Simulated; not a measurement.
**The antisite C_Si (site 2) in SiC (P6_3mc) at charge +2**

One charge state (+2) of a antisite in SiC (P6_3mc), run in a cell of 108 host atoms with 1 Si taken out and 1 C put in.

Program: an electronic-structure code. Level of theory: plane-wave PAW DFT, r2SCAN; relaxation and single points of a defect supercell at fixed charge in a uniform background. Results are calculated unless marked as measured.

### 1. Set-up

The cell holds 108 atoms: 53 Si and 55 C. Its edges and angles: a = 9.236 Å, b = 9.236 Å, c = 15.108 Å, α = 90.0°, β = 90.0°, γ = 120.0°. It derives from SiC (space group P6_3mc). Nearest the centre at fractional (0.556, 0.444, 0.667): C51 at 0.00 Å, C45 at 1.88 Å, C93 at 1.88 Å, C57 at 1.88 Å, C59 at 1.89 Å, Si15 at 3.08 Å, Si39 at 3.08 Å, Si3 at 3.08 Å. The cell carries charge +2.

The host's dielectric constants go in as inputs: (7.09, 7.09, 7.35) for the electrons alone, (10.43, 10.43, 10.95) with the ions, computed on the host (DFPT, PBEsol, on the r2SCAN cell), and a cell off the functional's own equilibrium shifts the ionic part.

The cell's shortest repeat is 9.2 Å.

The total moment is held at 2 μB.

### 2. Geometry, r2SCAN

Random displacements of about 0.05 Å break the site symmetry at the start, so that the relaxation can reach a distorted minimum if there is one. Forces are taken at one point at (¼, ¼, ¼). The cell holds 2 electrons fewer than the neutral one, with a uniform background that keeps it neutral on the whole. The moment is locked at 2 μB to get this spin state; other moments, where tried, are runs of their own.

Input file qp2_M2.relax/input.yaml:

```yaml
crystal:
  lattice:
    - [9.23599493, 0.0, 0.0]
    - [-4.61799746, 7.99860624, 0.0]
    - [0.0, 0.0, 15.1078644]
  atoms:
    - { symbol: Si, position: [0.11111111, 0.22222222, 0.8329854] }
    - { symbol: Si, position: [0.22222222, 0.11111111, 0.3329854] }
    - { symbol: Si, position: [0.22222222, 0.11111111, 0.66650102] }
[... 5 atom lines left out ...]
    - { symbol: C, position: [0.11111111, 0.22222222, 0.70799668] }
[... 1 atom line left out ...]
    - { symbol: C, position: [0.22222222, 0.11111111, 0.54152848] }
[... 3 atom lines left out ...]
    - { symbol: Si, position: [0.22222222, 0.44444444, 0.66650102] }
[... 5 atom lines left out ...]
    - { symbol: C, position: [0.11111111, 0.55555556, 0.70799668] }
[... 1 atom line left out ...]
    - { symbol: C, position: [0.22222222, 0.44444444, 0.54152848] }
[... 5 atom lines left out ...]
    - { symbol: Si, position: [0.0, 0.66666667, 0.49972248] }
[... 1 atom line left out ...]
    - { symbol: C, position: [0.0, 0.66666667, 0.87436694] }
[... 1 atom line left out ...]
    - { symbol: C, position: [0.11111111, 0.88888889, 0.70799668] }
[... 3 atom lines left out ...]
    - { symbol: Si, position: [0.44444444, 0.22222222, 0.8329854] }
[... 1 atom line left out ...]
    - { symbol: Si, position: [0.55555556, 0.11111111, 0.66650102] }
[... 1 atom line left out ...]
    - { symbol: Si, position: [0.33333333, 0.0, 0.49972248] }
[... 1 atom line left out ...]
    - { symbol: C, position: [0.33333333, 0.0, 0.87436694] }
[... 1 atom line left out ...]
    - { symbol: C, position: [0.44444444, 0.22222222, 0.70799668] }
[... 1 atom line left out ...]
    - { symbol: C, position: [0.55555556, 0.11111111, 0.54152848] }
[... 1 atom line left out ...]
    - { symbol: Si, position: [0.44444444, 0.55555556, 0.8329854] }
    - { symbol: Si, position: [0.55555556, 0.44444444, 0.3329854] }
    - { symbol: C, position: [0.55555556, 0.44444444, 0.66650102] }
[... 1 atom line left out ...]
    - { symbol: Si, position: [0.33333333, 0.33333333, 0.49972248] }
[... 1 atom line left out ...]
    - { symbol: C, position: [0.33333333, 0.33333333, 0.87436694] }
    - { symbol: C, position: [0.33333333, 0.33333333, 0.37436694] }
    - { symbol: C, position: [0.44444444, 0.55555556, 0.70799668] }
[... 1 atom line left out ...]
    - { symbol: C, position: [0.55555556, 0.44444444, 0.54152848] }
[... 3 atom lines left out ...]
    - { symbol: Si, position: [0.55555556, 0.77777778, 0.66650102] }
[... 1 atom line left out ...]
    - { symbol: Si, position: [0.33333333, 0.66666667, 0.49972248] }
[... 1 atom line left out ...]
    - { symbol: C, position: [0.33333333, 0.66666667, 0.87436694] }
[... 1 atom line left out ...]
    - { symbol: C, position: [0.44444444, 0.88888889, 0.70799668] }
[... 1 atom line left out ...]
    - { symbol: C, position: [0.55555556, 0.77777778, 0.54152848] }
[... 1 atom line left out ...]
    - { symbol: Si, position: [0.77777778, 0.22222222, 0.8329854] }
[... 7 atom lines left out ...]
    - { symbol: C, position: [0.77777778, 0.22222222, 0.70799668] }
[... 3 atom lines left out ...]
    - { symbol: Si, position: [0.77777778, 0.55555556, 0.8329854] }
[... 1 atom line left out ...]
    - { symbol: Si, position: [0.88888889, 0.44444444, 0.66650102] }
[... 1 atom line left out ...]
    - { symbol: Si, position: [0.66666667, 0.33333333, 0.49972248] }
[... 1 atom line left out ...]
    - { symbol: C, position: [0.66666667, 0.33333333, 0.87436694] }
    - { symbol: C, position: [0.66666667, 0.33333333, 0.37436694] }
    - { symbol: C, position: [0.77777778, 0.55555556, 0.70799668] }
[... 1 atom line left out ...]
    - { symbol: C, position: [0.88888889, 0.44444444, 0.54152848] }
[... 1 atom line left out ...]
    - { symbol: Si, position: [0.77777778, 0.88888889, 0.8329854] }
[... 1 atom line left out ...]
    - { symbol: Si, position: [0.88888889, 0.77777778, 0.66650102] }
[... 1 atom line left out ...]
    - { symbol: Si, position: [0.66666667, 0.66666667, 0.49972248] }
[... 1 atom line left out ...]
    - { symbol: C, position: [0.66666667, 0.66666667, 0.87436694] }
    - { symbol: C, position: [0.66666667, 0.66666667, 0.37436694] }
    - { symbol: C, position: [0.77777778, 0.88888889, 0.70799668] }
[... 1 atom line left out ...]
    - { symbol: C, position: [0.88888889, 0.77777778, 0.54152848] }
    - { symbol: C, position: [0.77777778, 0.88888889, 0.04152848] }
  host:
    repeats: [3, 3, 1]
    atoms:
      - { symbol: Si, position: [0.33333333, 0.66666667, 0.8329854] }
      - { symbol: Si, position: [0.66666667, 0.33333333, 0.3329854] }
      # ... 10 more atoms of the perfect host
total_charge: 2
basis:
  ecutwfc: 500
  xc_grid: 2
hamiltonian:
  xc: r2scan
  pseudopotentials: { kind: paw, paw: { folder: soft_1 } }
kpoints:
  mp_grid: { grid: [1, 1, 1], shift: [0.25, 0.25, 0.25] }
magnetization:
  spin_polarized: true
  initial_magnetization: 2
  spin_locking: { lock_magnetization: hard }
scf:
  occupations: { method: fixed }
  max_iter: 100
output:
  forces: true
  charged_corrections:
    epsilon: [7.09, 7.09, 7.35]
    static_epsilon: [10.43, 10.43, 10.95]
    defect_position: [0.555556, 0.444444, 0.666501]
relax:
  f_tol: 0.02
  max_steps: 80
  random_displacement: { amplitude: 0.05, seed: 8786 }
checkpoint:
  write: "../qp2_M2.relax.run"
  compress: false
  write_wavefunctions: true
  write_every: 100000
```

Run with:

```console
> dft run input.yaml --threads 8 --pin off --max-ram 15073MiB --backend cpu --events-out ev --progress --plain --runs-dir out
```

Numbers of over 12 decimals in the logs are rounded to 6 here.

Log:

```text
[... repeated set-up lines and file paths are left out, and long positions are rounded to six places ...]
Warning: This run holds its total moment fixed (magnetization.spin_locking.lock_magnetization: hard) and mixes its density by anderson or broyden (scf.mixing.algorithm, typed or taken by auto). [...]
Engine: dft, aarch64-unknown-linux-gnu
Pseudopotentials: kind: paw
Pseudopotential: Si, paw, valence charge 4, recommended cutoff 500 eV (meta_gga), soft_1/Si.paw
Pseudopotential: C, paw, valence charge 4, recommended cutoff 500 eV (meta_gga), soft_1/C.paw
Functional definition: r2SCAN
  parameter k0 = 0.174
  parameter k1 = 0.065
  parameter a1 = 4.9479
  exchange = r2scan_x(k0 = k0, k1 = k1, a1 = a1)
  correlation = r2scan_c
Crystal: 108 atoms, lattice volume = 1116.095 Å³
Basis set: ecut = 500 eV, 28399 PW (Γ), exchange–correlation on 144×144×240 points (8 copies of the dense FFT grid, shifted against one another)
Bands: 324, of which v1, the nominal top of the filled ones, is band 215 counted from 1 (214 counted from 0)
Symmetry: 1 space group operations
k-points: 1
Non-local potential: Si, projectors of the file, l = 0: 2, l = 1: 2, l = 2: 1
Non-local potential: C, projectors of the file, l = 0: 2, l = 1: 2, l = 2: 1
PAW form: soft (Blöchl's): semilocal exchange-correlation on the pseudo side does not see the compensation charge
PAW frozen core: Si, regenerated for the run's functional (the file was generated under x = pbe(κ = 0.804, μ = 0.219515), c = pbe(β = 0.066725))
PAW frozen core: C, regenerated for the run's functional (the file was generated under x = pbe(κ = 0.804, μ = 0.219515), c = pbe(β = 0.066725))
PAW one-centre angular grid: Si, 302 points (default); XC on 160 Gauss nodes
PAW one-centre angular grid: C, 302 points (default); XC on 219 of its mesh's 2255 points in the sphere
Initial density: superposition of atomic densities (chi_scale 0.1, normalization cell)
Starting moments: Σ|m| = 2 μB on 108 of 108 sites
Initial wavefunctions: pseudopotential atomic-orbital guess
Functional: x = r2scan, c = r2scan; τ floored in thin density (d = 2e-4 eV/Å³)
SCF iter   1: F=—  HF=-47830.639809 eV  |F-HF|=—  |Δ(HF+E_count)|=         —  Δρ=7.26e-2 (↑7.26e-2 ↓7.14e-2)  dr2=2.87e2  dr2_τ=7.28e0  dr2_m=6.52e-2  M=2.000 μB ∫|m|=2.004 μB  β_m=1.20  ethr=3.10e-3  ⟨swp⟩=5.0  Hψ=2218  notcnv=0  defer=210
preconditioner: auto → Resta (q_TF=auto, 2.327 Å⁻¹)  ε∞=3.9  [insulator: Δε(μ)=0.133 eV  Ē_g=13.617 eV  n_scr=244 (ndim 8)  ℏωp=23.0 eV  f_vac=0.000  ε∞_Penn≈3.9]
spin=Collinear: Resta preconditioning applied to the charge; magnetization (m = ρ↑ − ρ↓) channel mixes plain (no charge-response kernel on spin).
SCF iter   2: F=—  HF=-47773.811928 eV  |F-HF|=—  |Δ(HF+E_count)|=    5.68e1  Δρ=4.19e-2 (↑4.19e-2 ↓4.14e-2)  dr2=9.19e1  dr2_τ=4.06e-1  dr2_m=2.16e-2  M=2.000 μB ∫|m|=2.255 μB  β_m=1.20  ethr=3.10e-3  ⟨swp⟩=3.0  Hψ=1105  notcnv=0  defer=213  κ⁻¹=1.0e0(r=1)
SCF iter   3: F=—  HF=-47756.971886 eV  |F-HF|=—  |Δ(HF+E_count)|=    1.68e1  Δρ=1.63e-2 (↑1.63e-2 ↓1.62e-2)  dr2=8.85e0  dr2_τ=3.67e-2  dr2_m=1.32e-2  M=2.000 μB ∫|m|=2.433 μB  β_m=1.20  ethr=3.10e-3  ⟨swp⟩=3.0  Hψ=1099  notcnv=0  defer=213  κ⁻¹=6.5e-2(r=2)
SCF iter   4: F=—  HF=-47757.652116 eV  |F-HF|=—  |Δ(HF+E_count)|=   6.80e-1  Δρ=1.03e-2 (↑1.03e-2 ↓1.03e-2)  dr2=2.77e0  dr2_τ=1.53e-2  dr2_m=1.61e-3  M=2.000 μB ∫|m|=2.332 μB  β_m=1.20  ethr=2.06e-3  ⟨swp⟩=3.0  Hψ=862  notcnv=0  defer=214  κ⁻¹=7.3e-3(r=3)
SCF iter   5: F=—  HF=-47758.049652 eV  |F-HF|=—  |Δ(HF+E_count)|=   3.98e-1  Δρ=4.00e-3 (↑3.94e-3 ↓4.00e-3)  dr2=4.72e-1  dr2_τ=2.88e-3  dr2_m=1.15e-3  M=2.000 μB ∫|m|=2.271 μB  β_m=1.20  ethr=6.43e-4  ⟨swp⟩=2.0  Hψ=448  notcnv=0  defer=214  κ⁻¹=1.4e-3(r=4)
SCF iter   6: F=—  HF=-47758.128067 eV  |F-HF|=—  |Δ(HF+E_count)|=   7.84e-2  Δρ=1.04e-3 (↑9.33e-4 ↓1.04e-3)  dr2=5.82e-2  dr2_τ=3.38e-4  dr2_m=2.13e-3  M=2.000 μB ∫|m|=2.282 μB  β_m=1.20  ethr=1.10e-4  ⟨swp⟩=3.0  Hψ=878  notcnv=0  defer=214  κ⁻¹=1.9e-4(r=5)
SCF iter   7: F=—  HF=-47758.132408 eV  |F-HF|=—  |Δ(HF+E_count)|=   4.34e-3  Δρ=6.42e-4 (↑6.19e-4 ↓6.42e-4)  dr2=1.64e-2  dr2_τ=1.20e-4  dr2_m=9.48e-5  M=2.000 μB ∫|m|=2.276 μB  β_m=1.20  ethr=1.35e-5  ⟨swp⟩=3.5  Hψ=795  notcnv=0  defer=214  κ⁻¹=1.3e-4(r=6)
SCF iter   8: F=—  HF=-47758.134879 eV  |F-HF|=—  |Δ(HF+E_count)|=   2.47e-3  Δρ=3.98e-4 (↑3.77e-4 ↓3.98e-4)  dr2=5.15e-3  dr2_τ=3.89e-5  dr2_m=1.39e-4  M=2.000 μB ∫|m|=2.278 μB  β_m=1.20  ethr=3.81e-6  ⟨swp⟩=3.5  Hψ=874  notcnv=0  defer=214  κ⁻¹=1.2e-5(r=7)
SCF iter   9: F=—  HF=-47758.135104 eV  |F-HF|=—  |Δ(HF+E_count)|=   2.25e-4  Δρ=2.59e-4 (↑2.57e-4 ↓2.59e-4)  dr2=1.66e-3  dr2_τ=1.17e-5  dr2_m=5.91e-6  M=2.000 μB ∫|m|=2.281 μB  β_m=1.20  ethr=1.20e-6  ⟨swp⟩=2.5  Hψ=1053  notcnv=0  defer=214  κ⁻¹=3.6e-6(r=8)
SCF iter  10: F=—  HF=-47758.135726 eV  |F-HF|=—  |Δ(HF+E_count)|=   6.22e-4  Δρ=9.36e-5 (↑8.84e-5 ↓9.36e-5)  dr2=3.59e-4  dr2_τ=3.30e-6  dr2_m=1.88e-5  M=2.000 μB ∫|m|=2.280 μB  β_m=1.20  ethr=3.85e-7  ⟨swp⟩=2.0  Hψ=819  notcnv=0  defer=214  κ⁻¹=1.9e-6(r=8)
SCF iter  11: F=—  HF=-47758.135816 eV  |F-HF|=—  |Δ(HF+E_count)|=   9.03e-5  Δρ=3.88e-5 (↑3.73e-5 ↓3.88e-5)  dr2=6.13e-5  dr2_τ=3.70e-7  dr2_m=1.99e-6  M=2.000 μB ∫|m|=2.280 μB  β_m=1.20  ethr=8.34e-8  ⟨swp⟩=2.5  Hψ=774  notcnv=0  defer=214  κ⁻¹=1.6e-5(r=8)
SCF iter  12: F=—  HF=-47758.135836 eV  |F-HF|=—  |Δ(HF+E_count)|=   1.97e-5  Δρ=1.57e-5 (↑1.44e-5 ↓1.57e-5)  dr2=9.27e-6  dr2_τ=5.79e-8  dr2_m=1.66e-7  M=2.000 μB ∫|m|=2.280 μB  β_m=1.20  ethr=2.33e-9  ⟨swp⟩=2.0  Hψ=1905  notcnv=0  κ⁻¹=5.4e-6(r=8)
SCF iter  13: F=-47758.135835 eV  HF=-47758.135836 eV  |F-HF|=6.52e-7  |Δ(HF+E_count)|=   2.73e-8  Δρ=8.78e-6 (↑8.78e-6 ↓8.68e-6)  dr2=2.44e-6  dr2_τ=1.60e-8  dr2_m=3.61e-8  M=2.000 μB ∫|m|=2.279 μB  ethr=2.16e-9  ⟨swp⟩=3.0  Hψ=1447  notcnv=0
SCF 1 converged in 13 iterations: F = -47758.135835 eV  dr2 = 2.44e-6
  greatest PAW one-centre occupation: 0.668 electrons in one spin orbital (limit 2), on the C atom at site 55 (counted from 0), in its partial waves of l = 0
relax step   1: F+E_penalty+E_count = -47758.13583539 eV  Δ(F+E_penalty+E_count) = +0.000e0 eV  max|allowed force component| = 2.882e0 eV/Å  Δτ_max = 0.0000 Å  (13 SCF iters, dr2 threshold 1.00e-5 eV, accepted)
[... the SCF cycles and remarks between the steps are left out from here to the last step ...]
relax step   2: F+E_penalty+E_count = -47761.62721068 eV  Δ(F+E_penalty+E_count) = -3.491e0 eV  max|allowed force component| = 1.811e0 eV/Å  Δτ_max = 0.1464 Å  (9 SCF iters, dr2 threshold 1.00e-4 eV, accepted)
[...]
SCF iter   3: F=—  HF=-47762.935861 eV  |F-HF|=—  |Δ(HF+E_count)|=   7.09e-5  Δρ=4.18e-5 (↑4.18e-5 ↓4.16e-5)  dr2=7.55e-5  dr2_τ=1.03e-7  dr2_m=3.31e-8  M=2.000 μB ∫|m|=2.283 μB  β_m=1.20  ethr=5.40e-8  ⟨swp⟩=2.5  Hψ=765  notcnv=0  defer=211  κ⁻¹=9.5e-2(r=2)
SCF iter   4: F=—  HF=-47762.935432 eV  |F-HF|=—  |Δ(HF+E_count)|=   4.30e-4  Δρ=1.94e-5 (↑1.91e-5 ↓1.94e-5)  dr2=1.39e-5  dr2_τ=5.82e-8  dr2_m=6.60e-8  M=2.000 μB ∫|m|=2.283 μB  β_m=1.20  ethr=1.76e-8  ⟨swp⟩=2.5  Hψ=819  notcnv=0  defer=206  κ⁻¹=3.8e-2(r=3)
SCF iter   5: F=—  HF=-47762.935431 eV  |F-HF|=—  |Δ(HF+E_count)|=   7.62e-7  Δρ=7.57e-6 (↑7.13e-6 ↓7.57e-6)  dr2=1.99e-6  dr2_τ=9.08e-9  dr2_m=1.31e-8  M=2.000 μB ∫|m|=2.283 μB  β_m=1.20  ethr=3.23e-9  ⟨swp⟩=2.0  Hψ=774  notcnv=0  defer=206  κ⁻¹=3.3e-3(r=4)
SCF iter   6: F=—  HF=-47762.935431 eV  |F-HF|=—  |Δ(HF+E_count)|=   2.86e-7  Δρ=3.75e-6 (↑3.75e-6 ↓3.66e-6)  dr2=4.47e-7  dr2_τ=2.03e-9  dr2_m=2.36e-9  M=2.000 μB ∫|m|=2.283 μB  β_m=1.20  ethr=4.63e-10  ⟨swp⟩=3.0  Hψ=872  notcnv=0  defer=206  κ⁻¹=3.1e-4(r=5)
SCF iter   7: F=—  HF=-47762.935431 eV  |F-HF|=—  |Δ(HF+E_count)|=   1.26e-7  Δρ=1.64e-6 (↑1.51e-6 ↓1.64e-6)  dr2=7.59e-8  dr2_τ=5.82e-10  dr2_m=1.04e-9  M=2.000 μB ∫|m|=2.283 μB  β_m=1.20  ethr=2.33e-11  ⟨swp⟩=2.5  Hψ=1850  notcnv=0  κ⁻¹=1.1e-4(r=6)
SCF iter   8: F=-47762.935431 eV  HF=-47762.935431 eV  |F-HF|=4.06e-9  |Δ(HF+E_count)|=   2.25e-8  Δρ=7.63e-7 (↑7.46e-7 ↓7.63e-7)  dr2=1.87e-8  dr2_τ=1.06e-10  dr2_m=7.55e-11  M=2.000 μB ∫|m|=2.283 μB  ethr=1.77e-11  ⟨swp⟩=3.0  Hψ=1369  notcnv=0
SCF 6 converged in 8 iterations: F = -47762.935431 eV  dr2 = 1.87e-8
relax step   6: F+E_penalty+E_count = -47762.93543129 eV  Δ(F+E_penalty+E_count) = -3.236e-4 eV  max|allowed force component| = 1.104e-2 eV/Å  Δτ_max = 0.0031 Å  (8 SCF iters, accepted)
NSCF: frozen V_eff on 1 k-points
the band table was solved once a step of the walk had ended and its energy, with any forces and stress, was formed, with the checks that follow a solve (3463 applications of the Hamiltonian). They found nothing against the state; [...]
iter 1 solved again at ethr=4.33e-12 eV; its pass at ethr=3.10e-3 eV (dr2=1.86e-8 eV) is discarded
SCF iter   1: F=—  HF=-47762.935431 eV  |F-HF|=—  |Δ(HF+E_count)|=         —  Δρ=7.63e-7 (↑7.47e-7 ↓7.63e-7)  dr2=1.87e-8  dr2_τ=1.06e-10  dr2_m=7.56e-11  M=2.000 μB ∫|m|=2.283 μB  β_m=1.20  ethr=4.33e-12  ⟨swp⟩=1.0  Hψ=1800  notcnv=0
SCF iter   2: F=-47762.935431 eV  HF=-47762.935431 eV  |F-HF|=4.17e-9  |Δ(HF+E_count)|=   2.97e-9  Δρ=5.49e-7 (↑5.47e-7 ↓5.49e-7)  dr2=8.94e-9  dr2_τ=5.30e-11  dr2_m=7.21e-12  M=2.000 μB ∫|m|=2.283 μB  ethr=4.33e-12  ⟨swp⟩=2.0  Hψ=1086  notcnv=0
SCF 7 converged in 2 iterations: F = -47762.935431 eV  dr2 = 8.94e-9
NSCF: frozen V_eff on 1 k-points
the band table was solved once a step of the walk had ended and its energy, with any forces and stress, was formed, with the checks that follow a solve (2074 applications of the Hamiltonian). They found nothing against the state; [...]
SCF converged after 2 iterations
Stability not checked: this state was not tested for a lower state beside it, because the mixer in use, unlike msr1, does not test its closes by its own steps (another_mixer; see scf.mixing.algorithm and scf.lower_state_search)
Magnetization: 2.0000 μB (216.0000 up, 214.0000 down)
Absolute magnetization: 2.2892 μB (∫|ρ↑−ρ↓|, with the PAW one-centre terms)
Spin contamination: 0.0019 ħ² per cell (⟨S²⟩ above its minimum at these occupations)
Per-site moments (μB) at R_I (Å): [(0.000679523, 0.776710), (0.000774769, 0.776989), (0.00141738, 0.774011), [... 105 left out ...]
Free energy (F): -47762.935431 eV
Harris-Foulkes:  -47762.935431 eV  (|F-HF|=4.17e-9)
Internal energy: -47762.935431 eV  (E = F + TS)
E sigma→0 (E₀):  -47762.935431 eV
Fermi energy:    9.010511 (↑ 9.025846, ↓ 8.849098) eV
--- Per-component energies (eV) ---
  E_band       = 1310.801101
  E_kinetic    = 7178.603475
  E_local      = -5216.556476  (includes V_loc(G=0)·N_el)
  E_nonlocal   = 2372.507727
  E_hartree    = 1755.365018
  E_xc         = -5435.733729
  E_vxc        = -6324.890361  (∫ρ·V_xc dr)
  E_paw        = -33052.100213  (= ΣΔE_a)
  E_vpaw       = -504.805610  (= ΣTr[D̂ρ^β])
  E_aug_tail   = 0.000792  (compensation charges beyond the density's cutoff)
  E_vtau       = 295.211356  (kinetic-family band-sum trace: ∫τ·v_τ [+ j·A + Jᵃ·Aᵃ] dr)
  E_ewald      = -15359.608508
  E_core_change = -5.413518  (= ΣΔE_core)
  E_smearing   = -0.000000  (= −TS)
  E_closure    = -0.000000  (closes the sum)
  E_deformation_potential = 35.931450  (in the stress; not in F)
  Σ components = -47762.935431   (vs F -47762.935431, Δ=0.00e0)
--- Forces (eV/Å), atoms counted from 1 ---
  atom   1  Si     0.00002529    -0.00171009    -0.00018799
  atom   2  Si     0.00150813    -0.00089423     0.00182391
  atom   3  Si     0.00155100    -0.00059440    -0.00277172
  [... 11 atoms left out ...]
  atom  15  Si     0.00293960    -0.00142481    -0.00283121
  [... 23 atoms left out ...]
  atom  39  Si     0.00155730     0.00099606    -0.00314963
  [... 5 atoms left out ...]
  atom  45  C     -0.00290193     0.00150375     0.00126952
  [... 5 atoms left out ...]
  atom  51  C      0.01035192    -0.00629559    -0.01154311
  [... 5 atoms left out ...]
  atom  57  C     -0.00329703     0.00281877     0.00313595
  [... 1 atom left out ...]
  atom  59  C     -0.00030896    -0.00031922    -0.00023128
  [... 3 atoms left out ...]
  atom  63  Si     0.00168493    -0.00190848    -0.00229041
  [... 29 atoms left out ...]
  atom  93  C     -0.00562920    -0.00048248    -0.00113212
  [... 5 atoms left out ...]
  atom  99  Si     0.00096822     0.00058942    -0.00135560
  [... 9 atoms left out ...]
  max |Σ_I F_I| component: 5.45e-2 eV/Å
--- Charged-cell corrections in eV (Makov–Payne, q = +2.000 e, ε = [10.430, 10.430, 10.950]) ---
  F (periodic)     = -47762.935431  (uncorrected; the corrections below are reported, never added to it)
  E_corr1          = +0.666091  (monopole, q²α_M/2ε̄L, of the cell on which ε is isotropic)
  F Makov-Payne    = -47762.269340  (F + E_corr1; no measured alignment; for a localised charge, not one spread in a band: unchecked)
  no potential alignment in this run, which stands beside a crystal: run the host's input off dft write-host-input, and read the two finished runs by dft place-levels (neither reads a slab, a wire or a sheet, whose cell leaves a vacuum)
--- Band table (eV) ---
  k-point 0 ↑: bands = ["-6.7098", "-6.3510", "-6.1355", "-6.0055", [... 316 left out ...] "17.9722", "17.9911", "18.0378", "18.0671"]
  k-point 0 ↓: bands = ["-6.6748", "-6.3213", "-6.1055", "-5.9755", [... 316 left out ...] "17.9984", "18.0123", "18.0596", "18.0885"]
--- Relaxed structure (6 steps of the walk, 6 accepted, 0 SCFs on fresh bases) ---
  F+E_penalty+E_count = -47762.93543129 eV   max|allowed force component| = 1.104e-2 eV/Å
  atoms:
    - { symbol: Si, position: [0.111909, 0.220803, 0.832945] }
    - { symbol: Si, position: [0.220970, 0.112476, 0.333751] }
    - { symbol: Si, position: [0.225014, 0.114761, 0.665754] }
    [... 11 atoms left out ...]
    - { symbol: Si, position: [0.225354, 0.442512, 0.665908] }
    [... 23 atoms left out ...]
    - { symbol: Si, position: [0.556862, 0.114521, 0.665871] }
    [... 5 atoms left out ...]
    - { symbol: C, position: [0.456165, 0.245329, 0.703559] }
    [... 5 atoms left out ...]
    - { symbol: C, position: [0.556219, 0.443304, 0.666092] }
    [... 5 atoms left out ...]
    - { symbol: C, position: [0.455326, 0.543836, 0.703643] }
    [... 1 atom left out ...]
    - { symbol: C, position: [0.554211, 0.444633, 0.555522] }
    [... 3 atoms left out ...]
    - { symbol: Si, position: [0.556712, 0.773968, 0.665927] }
    [... 29 atoms left out ...]
    - { symbol: C, position: [0.753599, 0.542778, 0.703526] }
    [... 5 atoms left out ...]
    - { symbol: Si, position: [0.884589, 0.774384, 0.665721] }
    [... 9 atoms left out ...]
```

It took 4.4 min on 8 threads of Arm Neoverse V1, shared host; peak memory 5.3 GiB.

(Continued in part 2 of 2.)

[Logs are printed without paths, hosts, clocks, repeated set-up lines and the standing remarks that a program may print on its own settings, such as how far it seeks lower states.]

[Hosts, paths, dates, database ids (printed as entryN), source tags and the programs' standing remarks are cut or masked in the printed files.]

[A defect's name tells the site on which it was built; relaxed atoms can leave that site.]

[For some hosts the program warned that the k-mesh of the response run may be too coarse for force constants and the static dielectric constant; such warnings are not shown here.]
